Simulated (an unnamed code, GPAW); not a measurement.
**Second-order optical response of LiHClF (model structure)**

Wanted: χ(2) of LiHClF (model structure) below and across the gap. The structure is a model built here, which may or may not match a known phase. It was built so: 1 of the 2 F atoms of the cell replaced by Cl in the R-3m structure of LiHF2. The cell is first relaxed with the unnamed code.

Method: DFT, LDA, plane-wave PAW (GPAW data sets), scalar-relativistic, independent-particle second-harmonic generation, in GPAW 26.7.0.

### 1. The structure

Symmetry: R3m, No. 160, trigonal system. Conventional cell: a = 3.369 Å, b = 3.369 Å, c = 15.043 Å, α = 90.00°, β = 90.00°, γ = 120.00°. Nearest to Cl lie 1 H at 1.30 Å and 3 Li at 2.29 Å. Nearest to F lie 1 H at 1.30 Å and 3 Li at 2.29 Å. Nearest to Li lie 3 Cl at 2.29 Å and 3 F at 2.29 Å. Nearest to H lie 1 F at 1.30 Å and 1 Cl at 1.30 Å. 1 of the 2 F atoms of the cell replaced by Cl in the R-3m structure of LiHF2. Farther neighbours and most contacts between anions are not listed.

### 2. Relaxation

Spectra hang on bond lengths, so the cell is first brought to its minimum.

This step: DFT, LDA, plane-wave PAW, default files, scalar-relativistic, relaxation (unnamed code).

Input file input.yaml:

```yaml
crystal:
  lattice:
    - [1.68461302, 0.97261178, 5.01449419]
    - [-1.68461302, 0.97261178, 5.01449419]
    - [0.0, -1.94522356, 5.01449419]
  atoms:
    - { symbol: Cl, position: [0.58669812, 0.58669812, 0.58669812] }
    - { symbol: F, position: [0.41330188, 0.41330188, 0.41330188] }
    - { symbol: Li, position: [0.0, 0.0, 0.0] }
    - { symbol: H, position: [0.5, 0.5, 0.5] }
kpoints:
  mp_grid: { grid: [8, 8, 8] }
scf:
  occupations: { method: fermi_dirac, width: 0.05 }
hamiltonian:
  xc: lda
output:
  forces: true
  stress: true
relax:
  f_tol: 0.02
  max_steps: 50
  cell: {}
```

Started as:

```console
$ dft run input.yaml --threads 1 --pin off --max-ram 4096MiB --backend cpu --events-out ev --progress --plain --runs-dir out
```

Numbers of over 12 decimals in the logs are rounded to 6 here.

The log of the run:

```text
[...]
cell:  # Å, volume = 51.5085 Å³
    - [1.721249, 0.993764, 5.018806]
    - [-1.721249, 0.993764, 5.018806]
    - [0, -1.987527, 5.018806]
  atoms:
    - { symbol: Cl, position: [0.593528, 0.593528, 0.593528] }
    - { symbol: F, position: [0.412924, 0.412924, 0.412924] }
    - { symbol: Li, position: [0.011059, 0.011059, 0.011059] }
    - { symbol: H, position: [0.482489, 0.482489, 0.482489] }
[key lines of the parts left out:]
SCF converged after 6 iterations
Free energy (F): -2059.163868 eV
Fermi energy:    3.393374 eV
P = ⅓ Tr σ = 0.0032 GPa (0.032 kbar)
```

The job ended after 38 s (1 thread of Arm Neoverse V2, shared host; peak memory 0.34 GiB).

The steps of the relaxation:

```
step  energy less that of the first step (eV)  largest force component (eV/Å)  pressure (GPa)  volume (Å³)
   1                                   0.0000                          3.8862            4.42        49.30
   2                                  -0.3383                          2.2010            2.48        48.86
   3                                  -0.5102                          1.0676            0.61        48.46
   4                                  -0.5626                          0.6928            0.87        48.33
   5                                  -0.5984                          0.6465            1.33        49.22
   6                                  -0.6215                          0.1645           -0.15        49.82
   7                                  -0.6325                          0.0280            0.14        50.55
   8                                  -0.6323                          0.0131           -0.04        51.08
   9                                  -0.6324                          0.0081            0.01        51.01
 10*                                  -0.6380                          0.0099            0.20        51.01
  11                                  -0.6374                          0.0140            0.02        51.36
  12                                  -0.6371                          0.0071           -0.01        51.51
 13*                                  -0.6384                          0.0076            0.00        51.51
```

Relaxation steps marked * repeat the geometry before them on a plane-wave basis chosen anew for their cell, so energy and pressure can jump there.

Forces are held to the 6 operations that the run works with; a distortion that breaks them can't arise in this run.

```
conventional cell, symmetrised  before   after  change
                         a (Å)   3.369   3.442  +2.2 %
                         b (Å)   3.369   3.442  +2.2 %
                         c (Å)  15.043  15.056  +0.1 %
              volume (Å³/atom)   12.32   12.88  +4.5 %
```

The atoms that moved most (Å, as changes of fractional coordinates times the final cell):

```
atom     dx     dy      dz  length
  H4  0.000  0.000  -0.264   0.264
 Li3  0.000  0.000   0.167   0.167
 Cl1  0.000  0.000   0.103   0.103
  F2  0.000  0.000  -0.006   0.006
```

The relaxed structure:

```cif
data_structure
_symmetry_space_group_name_H-M 'P 1'
_symmetry_Int_Tables_number 1
_cell_length_a 5.3980
_cell_length_b 5.3980
_cell_length_c 5.3980
_cell_angle_alpha 37.189
_cell_angle_beta 37.189
_cell_angle_gamma 37.189
_cell_volume 51.51
loop_
_atom_site_label
_atom_site_type_symbol
_atom_site_fract_x
_atom_site_fract_y
_atom_site_fract_z
_atom_site_occupancy
Cl1 Cl 0.59353 0.59353 0.59353 1
F2 F 0.41292 0.41292 0.41292 1
Li3 Li 0.01106 0.01106 0.01106 1
H4 H 0.48249 0.48249 0.48249 1
```

The relaxation ends with a largest force component of 0.0076 eV/Å and a pressure of 0.00 GPa.

### 3. Ground state

The self-consistent density comes first; it also tells whether there is a gap, which decides the occupations and the need for a Drude term.

This step: DFT, LDA, plane-wave PAW (GPAW data sets), scalar-relativistic, ground state (GPAW 26.7.0).

Input file gs.py:

```python
from ase import Atoms
from ase.dft.bandgap import bandgap
from gpaw import GPAW, PW, FermiDirac

atoms = Atoms(['Cl', 'F', 'Li', 'H'],
              cell=[[1.72124923, 0.99376371, 5.01880576],
                    [-1.72124923, 0.99376371, 5.01880576],
                    [0.00000000, -1.98752742, 5.01880576]],
              scaled_positions=[[0.59352753, 0.59352753, 0.59352753],
                                [0.41292371, 0.41292371, 0.41292371],
                                [0.01105931, 0.01105931, 0.01105931],
                                [0.48248946, 0.48248946, 0.48248946]],
              pbc=[True, True, True])
atoms.calc = GPAW(mode=PW(450), xc='LDA', kpts={'size': (8, 8, 8), 'gamma': True},
                  occupations=FermiDirac(0.05), maxiter=150, txt='gs.txt')
print('energy (eV)', atoms.get_potential_energy())
print('Fermi level (eV)', atoms.calc.get_fermi_level())
print('valence electrons', atoms.calc.get_number_of_electrons())
print('gap (eV)', bandgap(atoms.calc, output=None)[0])
print('direct gap (eV)', bandgap(atoms.calc, direct=True, output=None)[0])
atoms.calc.write('gs.gpw')
```

Started as:

```console
$ OMP_NUM_THREADS=1 python gs.py
```

The log of the run:

```text
__  _  _
 | _ |_)|_||  |
 |__||  | ||/\| - 26.7.0

Versions:
  Python: 3.12.14
  ASE:    3.29.0
  Numpy:  2.5.5
  Scipy:  1.18.1
  Libxc:  7.0.0

Input parameters:
  mode=PW(ecut=450.000000),
  kpts=MonkhorstPack(size=(8, 8, 8), gamma=True),
  maxiter=150,
  occupations=Occupations(name='fermi-dirac', width=0.05, fixmagmom=False),
  xc=XC(name='LDA')

Diagonalizing LCAO Hamiltonian
Converting LCAO to pw mode

       Cl
[...]
|         11 |        11.251 |     0.000 |
|         12 |        11.294 |     0.000 |

Gap: 4.601 eV
Transition (v -> c):
  (s=0, k=149, n=7, [0.50, 0.50, 0.50]) -> (s=0, k=0, n=8, [0.00, 0.00, 0.00])
Direct/indirect transitions are different
Direct gap: 4.631 eV
Transition at: (s=0, k=0, n=7, [0.00, 0.00, 0.00])

--- standard output ---
energy (eV) -16.550703
Fermi level (eV) 2.151088
valence electrons 16.0
gap (eV) 4.600601
direct gap (eV) 4.630606
[key lines of the parts left out:]
Converged in 9 steps
Free energy:     -16.550703
dipole moment: (0.000000, 0.000000, -6.954947)  # |e|*Ang
```

This step gave:

```
energy                 : -16.55 eV
Fermi energy           : 2.151 eV
gap on the k-mesh      : 4.601 eV
direct gap on the mesh : 4.631 eV
electrons              : 16
```

There is a gap, 4.60 eV on this mesh (points off the mesh can give less).

### 4. Momentum matrix elements

Second-order sums need momentum matrix elements between all pairs of bands on a mesh that isn't folded by the point group.

This step: DFT, LDA, plane-wave PAW (GPAW data sets), scalar-relativistic, bands at fixed density, momentum matrix elements (GPAW 26.7.0).

Input file nlo.py:

```python
from ase.dft.bandgap import bandgap
from gpaw import GPAW, FermiDirac
from gpaw.nlopt.matrixel import make_nlodata

calc = GPAW('gs.gpw').fixed_density(kpts={'size': (8, 8, 8), 'gamma': True}, nbands=30, convergence={'bands': 24},
                                    occupations=FermiDirac(0.001), symmetry={'point_group': False, 'time_reversal': True}, txt='nlo.txt')
print('gap (eV)', bandgap(calc, output=None)[0])
print('direct gap (eV)', bandgap(calc, direct=True, output=None)[0])
calc.write('nlo.gpw', mode='all')
make_nlodata('nlo.gpw', ni=0, nf=24).write('mml.npz')
```

Started as:

```console
$ OMP_NUM_THREADS=1 python nlo.py
```

The log of the run:

```text
Diagonalizing LCAO Hamiltonian
Converting LCAO to pw mode
convergence criteria:
- Maximum integral of absolute [eigenst]ate change: 4e-08 eV^2 / valence electron
maximum number of iterations: 150

SCF iterations
|iter     |      energy | eigst |  dens |
|iter:   1||             | +2.81 |       |
|iter:   2||             | +1.32 |       |
|iter:   3||             | -0.70 |       |
[...]
|iter:   7||             | -6.49 |       |
|iter:   8||             | -7.37 |       |
|iter:   9||             | -8.02c|       |
SCF steps: 9
  __  _  _
 | _ |_)|_||  |
[...]
--------------------------------------------------------------------
Compute the momentum matrix elements:         3.297     0.005   0.2% |
 Contribution from PAW corrections:           1.071     1.071  32.5% |------------|
 Contribution from pseudo wave functions:     2.222     2.222  67.4% |--------------------------|
Get energies and fermi levels:                0.000     0.000   0.0% |
Other:                                        0.000     0.000   0.0% |
--------------------------------------------------------------------
Total:                                                  3.298 100.0%
```

### 5. Second-harmonic generation

χ(2) couples two photons to one and vanishes in a crystal with a centre of inversion.

This step: DFT, LDA, plane-wave PAW (GPAW data sets), scalar-relativistic, independent-particle second-harmonic generation (GPAW 26.7.0).

Input file shg.py:

```python
import numpy as np
from gpaw.mpi import world
from gpaw.nlopt.basic import NLOData
from gpaw.nlopt.shg import get_shg

nlodata = NLOData.load('mml.npz', comm=world)
w = np.linspace(0.05, 6, 121)
for pol in ['xxy', 'xxz', 'zxx', 'zzz']:
    x = get_shg(nlodata, freqs=w, eta=0.1, pol=pol, eshift=0, gauge='lg', out_name=f'shg_{pol}.npy')
    np.savetxt(f'shg_{pol}.txt', np.c_[w, x[1].real * 1e12, x[1].imag * 1e12], fmt='%.5g', header='eV, Re and Im chi(2) in pm/V')
```

Started as:

```console
$ OMP_NUM_THREADS=1 python shg.py
```

The log of the run:

```text

--- standard output ---
Calculating SHG spectrum (in 1 cores).
Calculation in the lg gauge for element xxy.
[...]
```

Read-outs, printed or worked out from the files:

- largest chi(2) component at low energy: 1.704 pm/V
- largest chi(2) at a resonance: 68.71 pm/V

Sum at mesh points, not converged in k. |χ(2)(−2ω;ω,ω)| against pump photon energy:

```csv
pump photon energy (eV),xxy (pm/V),xxz (pm/V),zxx (pm/V),zzz (pm/V)
0.25,0.0656,0.272,1.71,1.31
0.50,0.0747,0.289,1.74,1.32
0.75,0.0916,0.321,1.79,1.33
1.00,0.120,0.371,1.86,1.35
1.25,0.165,0.447,1.96,1.38
1.50,0.243,0.562,2.10,1.39
1.75,0.386,0.749,2.28,1.40
2.00,0.700,1.09,2.54,1.36
2.25,1.63,1.84,2.91,1.20
2.50,3.14,2.50,3.40,0.830
2.75,3.29,3.80,5.21,2.50
3.00,3.52,4.64,7.97,3.70
3.25,3.44,5.16,11.4,8.49
3.50,3.22,5.89,5.84,17.8
3.75,2.57,5.28,12.7,22.5
4.00,3.67,5.84,8.50,30.5
4.25,4.01,9.15,9.85,48.3
4.50,6.72,10.3,17.3,56.9
4.75,9.02,18.6,18.3,68.7
5.00,11.4,22.1,12.7,45.2
5.25,20.7,28.4,19.5,25.3
5.50,16.6,23.9,17.0,16.2
5.75,11.9,19.1,36.1,29.3
6.00,5.78,15.1,46.9,43.2
```

### 6. What came out

| Quantity | Value |
| --- | --- |
| largest chi(2) component at low energy (second-harmonic generation, zxx) | 1.70 pm/V |

In words: The largest component at low energy is 1.70 pm/V; the highest resonance of the components run reaches 69 pm/V on the program's fine grid, a height that hangs on mesh and broadening. Heights and fine structure depend on the k-mesh and the broadening typed. These are independent-particle sums without local fields or excitons, and a gap that is too small makes χ(2) too large. Far below the gap xxz and zxx should agree (Kleinman symmetry); they don't here, so these values are doubtful. Second-order sums converge slowly in k, and this mesh is coarse, so single components can be off by a large factor. Besides steps told in other documents, this task had 1 step that the program refused or didn't finish and 2 runs with a known fault of program or setting; those not told in a step above aren't shown.

[Machine, clock and banner lines and Python warnings are left out of the logs.]

[Logs are printed without paths, hosts, clocks, repeated set-up lines and the standing remarks that a program may print on its own settings, such as how far it seeks lower states.]

[Hosts, paths, dates, database ids (printed as entryN), source tags and the programs' standing remarks are cut or masked in the printed files.]
